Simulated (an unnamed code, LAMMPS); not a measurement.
**Glassy 84SiO2-16BaO (mol %) (71 atoms): cheaper and dearer calculations compared**

One fixed geometry of glassy 84SiO2-16BaO (mol %) (71 atoms) is solved on a ladder of settings. A setting counts as converged where the r.m.s. difference of forces stays under 1 % of the r.m.s. force.

Calculated with the unnamed code; Kohn-Sham DFT, PBE, PAW (set soft_2), plane waves.

### Step 1. Starting point

The cell holds 71 atoms: 21 Si, 4 Ba and 46 O. Cell: a = 9.980 Å, b = 9.980 Å, c = 9.980 Å, α = 90.0°, β = 90.0°, γ = 90.0°. 71 atoms (21 Si, 4 Ba, 46 O) placed at random at 2.83 g/cm³, melted at 4000 K for 10 ps at fixed volume with the Morse and Coulomb pair potential with partial charges (Pedone, Malavasi, Menziani, Cormack and Segre, J. Phys. Chem. B 110, 11780 (2006)). Quenched from 4000 K to 300 K at 200 K/ps and fixed volume, held 10 ps at zero pressure, then minimised at fixed cell.

What the set-up can't give: The quench rate of 200 K/ps far exceeds what a furnace or splat quench reaches, so expect more defects and frozen-in strain than in a real sample. The network of bonds at the start is that of the classical potential that made the cell, and needn't be the one that DFT or experiment would give. The Brillouin zone is sampled at Γ only, in a cell whose shortest periodic width is 10 Å. The levels lack spin–orbit coupling, which is large for the heavy elements here.

### Step 2. Making the structure

A classical potential makes the cell.

This step: classical MD, Morse and Coulomb pair potential with partial charges (Pedone, Malavasi, Menziani, Cormack and Segre, J. Phys. Chem. B 110, 11780 (2006)) (LAMMPS 22 Jul 2025 - Update 4).

Input file in.lmp:

```
# melt-quench of Si21Ba4O46
units metal
atom_style charge
boundary p p p
region box block 0 10.3259 0 10.3259 0 10.3259
create_box 3 box
mass 1 28.0850   # Si
mass 2 137.3270   # Ba
mass 3 15.9990   # O
create_atoms 1 random 21 55042 NULL overlap 1.5 maxtry 2000
create_atoms 2 random 4 55049 NULL overlap 1.5 maxtry 2000
create_atoms 3 random 46 55056 NULL overlap 1.5 maxtry 2000
pair_style hybrid/overlay pedone 5.5 coul/long 8.0
pair_coeff * * coul/long
pair_coeff 1 3 pedone 0.340554 2.006700 2.100000 1   # Si-O
pair_coeff 2 3 pedone 0.065011 1.547596 3.393410 5   # Ba-O
pair_coeff 3 3 pedone 0.042395 1.379316 3.618701 22   # O-O
set type 1 charge 2.4
set type 2 charge 1.2
set type 3 charge -1.2
kspace_style pppm 1.0e-4
neigh_modify delay 0 every 1 check yes
thermo_style custom step time temp pe press density
thermo_modify norm yes
timestep 0.002
thermo 100
min_style cg
minimize 1e-4 1e-4 200 2000
reset_timestep 0
velocity all create 4000 55043 mom yes dist gaussian
fix lim all nve/limit 0.05
fix lan all langevin 4000 4000 0.2 55044 zero yes
thermo 500
run 1000 post no
# [... 10 lines left out ...]
thermo 1666
fix md all npt temp 300 300 0.2 iso 0 0 2
run 5000 post no
unfix md
thermo 100
min_style cg
minimize 0 1e-3 2000 20000
write_dump all custom glass.dump id type xs ys zs modify sort id
```

Command:

```
> lmp -in in.lmp -log none -nocite
```

Numbers of over 12 decimals in the logs are rounded to 6 here.

Log:

```text
LAMMPS (22 Jul 2025 - Update 4)
Created orthogonal box = (0 0 0) to (10.3259 10.3259 10.3259)
Created 21 atoms
Created 4 atoms
Created 46 atoms
PPPM initialization ...
  G vector (1/distance) = 0.38735194
  grid = 12 12 12
  estimated relative force accuracy = 4.6600479e-05
   Step          Time           Temp          PotEng         Press         Density
         0   0              0             -4.1885754      392102.92      2.8279874
        87   0.174          0             -16.305186     -5258.5724      2.8279874
Minimization stats:
  Stopping criterion = energy tolerance
  Energy initial, next-to-last, final =
     -4.18857537714694  -16.3038420358639   -16.305185930761
  Force two-norm initial, final = 243.89741 1.9471216
  Iterations, force evaluations = 87 112
   Step          Time           Temp          PotEng         Press         Density
         0   0              4000          -16.305186      29853.626      2.8279874
       500   1              2056.4387     -16.099896      46761.511      2.8279874
      1000   2              1951.3552     -16.084406     -11957.008      2.8279874
   Step          Time           Temp          PotEng         Press         Density
[... 2 lines left out ...]
      2499   4.998          3271.9433     -15.814777     -5073.0195      2.8279874
      3332   6.664          4654.2133     -15.901192      37704.072      2.8279874
      4165   8.33           4136.2078     -15.822793     -34620.314      2.8279874
      4998   9.996          4371.8952     -15.780218     -6059.1527      2.8279874
      5831   11.662         4034.4856     -15.841441      27836.392      2.8279874
[... 1 line left out ...]
   Step          Time           Temp          PotEng         Press         Density
[... 12 lines left out ...]
   Step          Time           Temp          PotEng         Press         Density
[... 3 lines left out ...]
     19992   39.984         257.56737     -16.473854     -7069.9196      3.1330139
     20250   40.5           337.52626     -16.470858     -2574.3424      3.1322134
   Step          Time           Temp          PotEng         Press         Density
     20250   40.5           337.52626     -16.470865     -2580.1889      3.1322134
     20267   40.534         337.52626     -16.507672      1768.2173      3.1322134
Minimization stats:
  Stopping criterion = linesearch alpha is zero
  Energy initial, next-to-last, final =
     -16.4708651279729  -16.5076722820443  -16.5076722820443
  Force two-norm initial, final = 11.004493 0.4509011
  Iterations, force evaluations = 17 67
```

### Step 3. Plane-wave single point

This run is the reference for what follows, at a cutoff of 420 eV.

Input file input.yaml:

```yaml
crystal:
  lattice:
    - [9.98014, 0.0, 0.0]
    - [0.0, 9.98014, 0.0]
    - [0.0, 0.0, 9.98014]
  atoms:
    - { symbol: Si, position: [0.76808, 0.94446, 0.57117] }
    - { symbol: Si, position: [0.09442, 0.58974, 0.72346] }
    - { symbol: Si, position: [0.32904, 0.82882, 0.48212] }
    - { symbol: Si, position: [0.5966, 0.20099, 0.55639] }
    - { symbol: Si, position: [0.86522, 0.03595, 0.30422] }
    - { symbol: Si, position: [0.88903, 0.68418, 0.93162] }
    - { symbol: Si, position: [0.38367, 0.09126, 0.35058] }
    - { symbol: Si, position: [0.53229, 0.83193, 0.72195] }
    - { symbol: Si, position: [0.741, 0.89268, 0.08042] }
    - { symbol: Si, position: [0.3988, 0.27298, 0.79978] }
    - { symbol: Si, position: [0.07602, 0.2673, 0.74442] }
    - { symbol: Si, position: [0.02748, 0.7975, 0.50969] }
    - { symbol: Si, position: [0.48198, 0.01967, 0.9688] }
    - { symbol: Si, position: [0.31815, 0.76925, 0.08057] }
    - { symbol: Si, position: [0.38526, 0.58679, 0.82765] }
    - { symbol: Si, position: [0.44119, 0.54198, 0.45299] }
    - { symbol: Si, position: [0.04426, 0.70037, 0.21269] }
    - { symbol: Si, position: [0.58312, 0.65446, 0.19945] }
    - { symbol: Si, position: [0.10164, 0.17767, 0.45037] }
    - { symbol: Si, position: [0.72462, 0.32217, 0.31631] }
    - { symbol: Si, position: [0.01112, 0.40861, 0.25906] }
    - { symbol: Ba, position: [0.7573, 0.33279, 0.97711] }
    - { symbol: Ba, position: [0.76272, 0.55594, 0.5939] }
    - { symbol: Ba, position: [0.36102, 0.39117, 0.13374] }
    - { symbol: Ba, position: [0.1183, 0.07773, 0.05557] }
    - { symbol: O, position: [0.17211, 0.78244, 0.15233] }
    - { symbol: O, position: [0.3753, 0.92771, 0.36708] }
    - { symbol: O, position: [0.06451, 0.3145, 0.37553] }
    - { symbol: O, position: [0.49481, 0.70028, 0.80347] }
    - { symbol: O, position: [0.8632, 0.96964, 0.15788] }
    - { symbol: O, position: [0.68448, 0.7792, 0.17831] }
    - { symbol: O, position: [0.81295, 0.56984, 0.86138] }
    - { symbol: O, position: [0.94383, 0.67686, 0.08777] }
    - { symbol: O, position: [0.77287, 0.95702, 0.40815] }
    - { symbol: O, position: [0.25221, 0.13806, 0.43652] }
    - { symbol: O, position: [0.70899, 0.08956, 0.60998] }
    - { symbol: O, position: [0.08458, 0.55167, 0.25555] }
    - { symbol: O, position: [0.25311, 0.60058, 0.73103] }
    - { symbol: O, position: [0.05366, 0.1976, 0.60036] }
    - { symbol: O, position: [0.41842, 0.85806, 0.61209] }
    - { symbol: O, position: [0.80136, 0.82333, 0.94677] }
    - { symbol: O, position: [0.61843, 0.99575, 0.05336] }
    - { symbol: O, position: [0.49964, 0.53022, 0.59636] }
    - { symbol: O, position: [0.37284, 0.41803, 0.39663] }
    - { symbol: O, position: [0.61305, 0.31564, 0.21481] }
    - { symbol: O, position: [0.03476, 0.33625, 0.12337] }
    - { symbol: O, position: [0.68376, 0.31538, 0.47693] }
    - { symbol: O, position: [0.50128, 0.24154, 0.67939] }
    - { symbol: O, position: [0.34685, 0.67509, 0.44646] }
    - { symbol: O, position: [0.80791, 0.18264, 0.29266] }
    - { symbol: O, position: [0.99281, 0.7694, 0.35115] }
    - { symbol: O, position: [0.84781, 0.43123, 0.29254] }
    - { symbol: O, position: [0.43377, 0.71917, 0.17501] }
    - { symbol: O, position: [0.98389, 0.20355, 0.85057] }
    - { symbol: O, position: [0.05776, 0.4317, 0.73248] }
    - { symbol: O, position: [0.4397, 0.16954, 0.92344] }
    - { symbol: O, position: [0.36225, 0.91185, 0.01229] }
    - { symbol: O, position: [0.41059, 0.4277, 0.8512] }
    - { symbol: O, position: [0.02935, 0.65218, 0.58683] }
    - { symbol: O, position: [0.01253, 0.06235, 0.36682] }
    - { symbol: O, position: [0.31246, 0.64709, 0.9715] }
    - { symbol: O, position: [0.52826, 0.95312, 0.82494] }
    - { symbol: O, position: [0.35662, 0.12705, 0.20177] }
    - { symbol: O, position: [0.51274, 0.13155, 0.43896] }
    - { symbol: O, position: [0.91769, 0.88555, 0.58824] }
    - { symbol: O, position: [0.02777, 0.68371, 0.84041] }
    - { symbol: O, position: [0.67104, 0.83349, 0.63654] }
    - { symbol: O, position: [0.1738, 0.85283, 0.51686] }
    - { symbol: O, position: [0.57355, 0.58924, 0.34871] }
    - { symbol: O, position: [0.6044, 0.55824, 0.08109] }
    - { symbol: O, position: [0.23996, 0.24816, 0.77655] }
kpoints:
  mp_grid: { grid: [1, 1, 1] }
hamiltonian:
  xc: pbe
scf:
  occupations: { method: fixed }
output:
  forces: true
  stress: true
  populations: true
  dos:
    method: { smearing: { sigma: 0.08 } }
    de: 0.1
    projected: { site_lists: { Ba: [Ba], O: [O], Si: [Si] } }
  eigenvalues: true
  write_density: true
  write_potential: true
  volumetric_format: npy
  elf: true
```

Command:

```
> dft run input.yaml --threads 4 --pin off --max-ram 8192MiB --backend cpu --events-out ev --progress --plain --runs-dir out
```

Log:

```text
Engine: dft, x86_64-unknown-linux-gnu
Pseudopotentials: kind: paw
Pseudopotential: Si, paw, valence charge 4, recommended cutoff 420 eV (normal), Si.paw
Pseudopotential: Ba, paw, valence charge 10, recommended cutoff 420 eV (normal), Ba.paw
Pseudopotential: O, paw, valence charge 6, recommended cutoff 420 eV (normal), O.paw
[... 5 lines on functional and potentials left out ...]
Crystal: 71 atoms, lattice volume = 994.054 Å³
Basis set: ecut = 420 eV, 19549 PW (Γ), exchange–correlation on 144×144×144 points (8 copies of the dense FFT grid, shifted against one another)
Bands: 271, of which v1, the nominal top of the filled ones, is band 200 counted from 1 (199 counted from 0)
Symmetry: 1 space group operations
Space group: P1 (ITA 1), of the structure as read, at distance tolerance 1.0e-4 Å
k-points: 1
[... 7 lines on functional and potentials left out ...]
Initial density: superposition of atomic densities (neutral atoms: chi_scale 0, normalization atom), corrected by the library's trained network
Initial wavefunctions: pseudopotential atomic-orbital guess
Functional: x = pbe(κ = 0.804, μ = 0.219515), c = pbe(β = 0.066725)
SCF iter   1: F=—  HF=-63327.848055 eV  |F-HF|=—  |Δ(HF+E_count)|=         —  Δρ=2.71e-3  dr2=1.28e-1  ethr=1.77e-3  ⟨swp⟩=5.0  Hψ=1082  notcnv=0  defer=69
preconditioner: auto → Resta (q_TF=auto, 2.344 Å⁻¹)  ε∞=3.3  [insulator: Δε(μ)=2.880 eV  Ē_g=15.497 eV  n_scr=202 (ndim 8)  ℏωp=23.3 eV  f_vac=0.124  ε∞_Penn≈3.3]
SCF iter   2: F=—  HF=-63327.831080 eV  |F-HF|=—  |Δ(HF+E_count)|=   1.70e-2  Δρ=1.43e-3  dr2=2.82e-2  ethr=3.21e-5  ⟨swp⟩=2.0  Hψ=467  notcnv=0  defer=69
SCF iter   3: F=—  HF=-63327.828125 eV  |F-HF|=—  |Δ(HF+E_count)|=   2.96e-3  Δρ=5.92e-4  dr2=7.78e-3  ethr=7.06e-6  ⟨swp⟩=3.0  Hψ=360  notcnv=0  defer=69
SCF iter   4: F=—  HF=-63327.826837 eV  |F-HF|=—  |Δ(HF+E_count)|=   1.29e-3  Δρ=2.43e-4  dr2=6.50e-4  ethr=1.94e-6  ⟨swp⟩=3.0  Hψ=360  notcnv=0  defer=69
SCF iter   5: F=—  HF=-63327.826878 eV  |F-HF|=—  |Δ(HF+E_count)|=   4.12e-5  Δρ=1.50e-4  dr2=1.81e-4  ethr=1.63e-7  ⟨swp⟩=2.0  Hψ=369  notcnv=0  defer=69
SCF iter   6: F=—  HF=-63327.826860 eV  |F-HF|=—  |Δ(HF+E_count)|=   1.86e-5  Δρ=2.97e-5  dr2=7.97e-6  ethr=4.54e-8  ⟨swp⟩=2.0  Hψ=367  notcnv=0  defer=69
SCF iter   7: F=—  HF=-63327.827703 eV  |F-HF|=—  |Δ(HF+E_count)|=   8.43e-4  Δρ=1.58e-5  dr2=1.97e-6  ethr=1.99e-9  ⟨swp⟩=2.0  Hψ=469  notcnv=0  defer=68
SCF iter   8: F=—  HF=-63327.827703 eV  |F-HF|=—  |Δ(HF+E_count)|=   4.43e-7  Δρ=5.68e-6  dr2=2.81e-7  ethr=4.93e-10  ⟨swp⟩=2.0  Hψ=399  notcnv=0  defer=68
SCF iter   9: F=-63327.827703 eV  HF=-63327.827703 eV  |F-HF|=1.15e-8  |Δ(HF+E_count)|=   1.38e-7  Δρ=1.91e-6  dr2=3.67e-8  ethr=2.50e-11  ⟨swp⟩=26.0  Hψ=3011  notcnv=0
SCF 1 converged in 9 iterations: F = -63327.827703 eV  dr2 = 3.67e-8
  greatest PAW one-centre occupation: 0.955 electrons in one spin orbital (limit 2), on the Ba atom at site 23 (counted from 0), in its partial waves of l = 0
SCF converged after 9 iterations
Free energy (F): -63327.827703 eV
Harris-Foulkes:  -63327.827703 eV  (|F-HF|=1.15e-8)
Internal energy: -63327.827703 eV  (E = F + TS)
E sigma→0 (E₀):  -63327.827703 eV
Fermi energy:    5.404592 eV
--- Per-component energies (eV) ---
  E_band       = -1522.180816
  E_kinetic    = 9851.601859
  E_local      = -25496.960388  (includes V_loc(G=0)·N_el)
  E_nonlocal   = 2950.580695
  E_hartree    = 9491.861344
  E_xc         = -5270.485671
  E_vxc        = -5915.502037  (∫ρ·V_xc dr)
  E_paw        = -38993.090062  (= ΣΔE_a)
  E_vpaw       = -1895.734294  (= ΣTr[D̂ρ^β])
  E_aug_tail   = 0.118249  (compensation charges beyond the density's cutoff)
  E_ewald      = -15861.453729
  E_smearing   = -0.000000  (= −TS)
  E_closure    = 0.000000  (closes the sum)
  Σ components = -63327.827703   (vs F -63327.827703, Δ=0.00e0)
--- Forces (eV/Å), atoms counted from 1 ---
  atom   1  Si    -0.23527954     0.85110627    -1.88248361
  atom   2  Si    -0.16331822     0.12863018     1.06608676
  atom   3  Si     0.83706121    -1.13703856     0.13752016
  atom   4  Si     0.32406548    -1.13539892    -1.66663211
  atom   5  Si    -0.52029650     1.48086519     2.09391040
  atom   6  Si     1.42038822     0.51828593     0.85225186
  atom   7  Si    -0.83943873    -0.93292552     1.49083851
  atom   8  Si    -1.67707323     0.56684272    -0.72568531
  atom   9  Si    -0.88046355    -1.79641054     0.35368753
  atom  10  Si    -1.23527467    -0.11159062    -0.96915859
  atom  11  Si     1.42417638     1.22378219    -0.85172072
  atom  12  Si     0.32514586    -0.94279977    -0.64817254
  atom  13  Si     0.28777645    -2.83722901    -0.83483348
  atom  14  Si     1.27874615    -1.31309152    -0.49174914
[...]
atom  70  O      0.32469894    -2.55550568    -1.99038705
  atom  71  O      0.50777578    -0.47556399     0.28401131
  max |Σ_I F_I| component: 8.53e-5 eV/Å
--- Stress (GPa, compression-positive) ---
        4.481607       0.924877       1.573600
        0.924876       5.833603       0.002456
        1.573601       0.002457       5.702705
  P = ⅓ Tr σ = 5.3393 GPa (53.393 kbar)
--- Band table (eV) ---
  k-point 0: bands = ["-22.2356", "-21.7142", "-21.6206", "-20.7192", [... 255 levels ...], "13.4055", "13.4257", "13.4342", "13.4906", "13.4993", "13.5271", "13.5648", "13.6260", "13.6451", "13.6593", "13.7148", "13.7395"]
--- Löwdin populations: 71 sites ---
  site symbol       q [e]
     0     Si      2.1998
     1     Si      2.2376
     2     Si      2.2126
[...]
70      O      6.8145
  spilling = 0.013799 (of n_electrons = 400.000000)
```

Elapsed: 16 s, on 4 threads of Intel Xeon Platinum 8488C (Sapphire Rapids), shared host; peak memory 1.3 GiB.

Reading the cycles: dr2 is the Hartree energy of the density residual (eV), the measure of convergence; HF is the Harris–Foulkes estimate of the energy, which meets the free energy F at convergence.

The run gave:

| Quantity | Value |
| --- | --- |
| free energy | -63327.8277 eV |
| free energy per atom | -891.9412 eV/atom |
| SCF cycles | 9 |
| pressure | 5.339 GPa |
| r.m.s. force component | 1.053 eV/Å |
| longest force | 3.813 eV/Å |
| Fermi energy | 5.405 eV |
| gap (highest filled to lowest empty level) | 2.605 eV |
| spilling of the projection | 0.0138 |

The r.m.s. force component of 1.1 eV/Å and the pressure of 5.3 GPa set the scale for the differences below.

(Part 1 of 3 ends here.)

[Logs are printed without paths, hosts, clocks, repeated set-up lines and the standing remarks that a program may print on its own settings, such as how far it seeks lower states.]

[Hosts, paths, dates, database ids (printed as entryN), source tags and the programs' standing remarks are cut or masked in the printed files.]
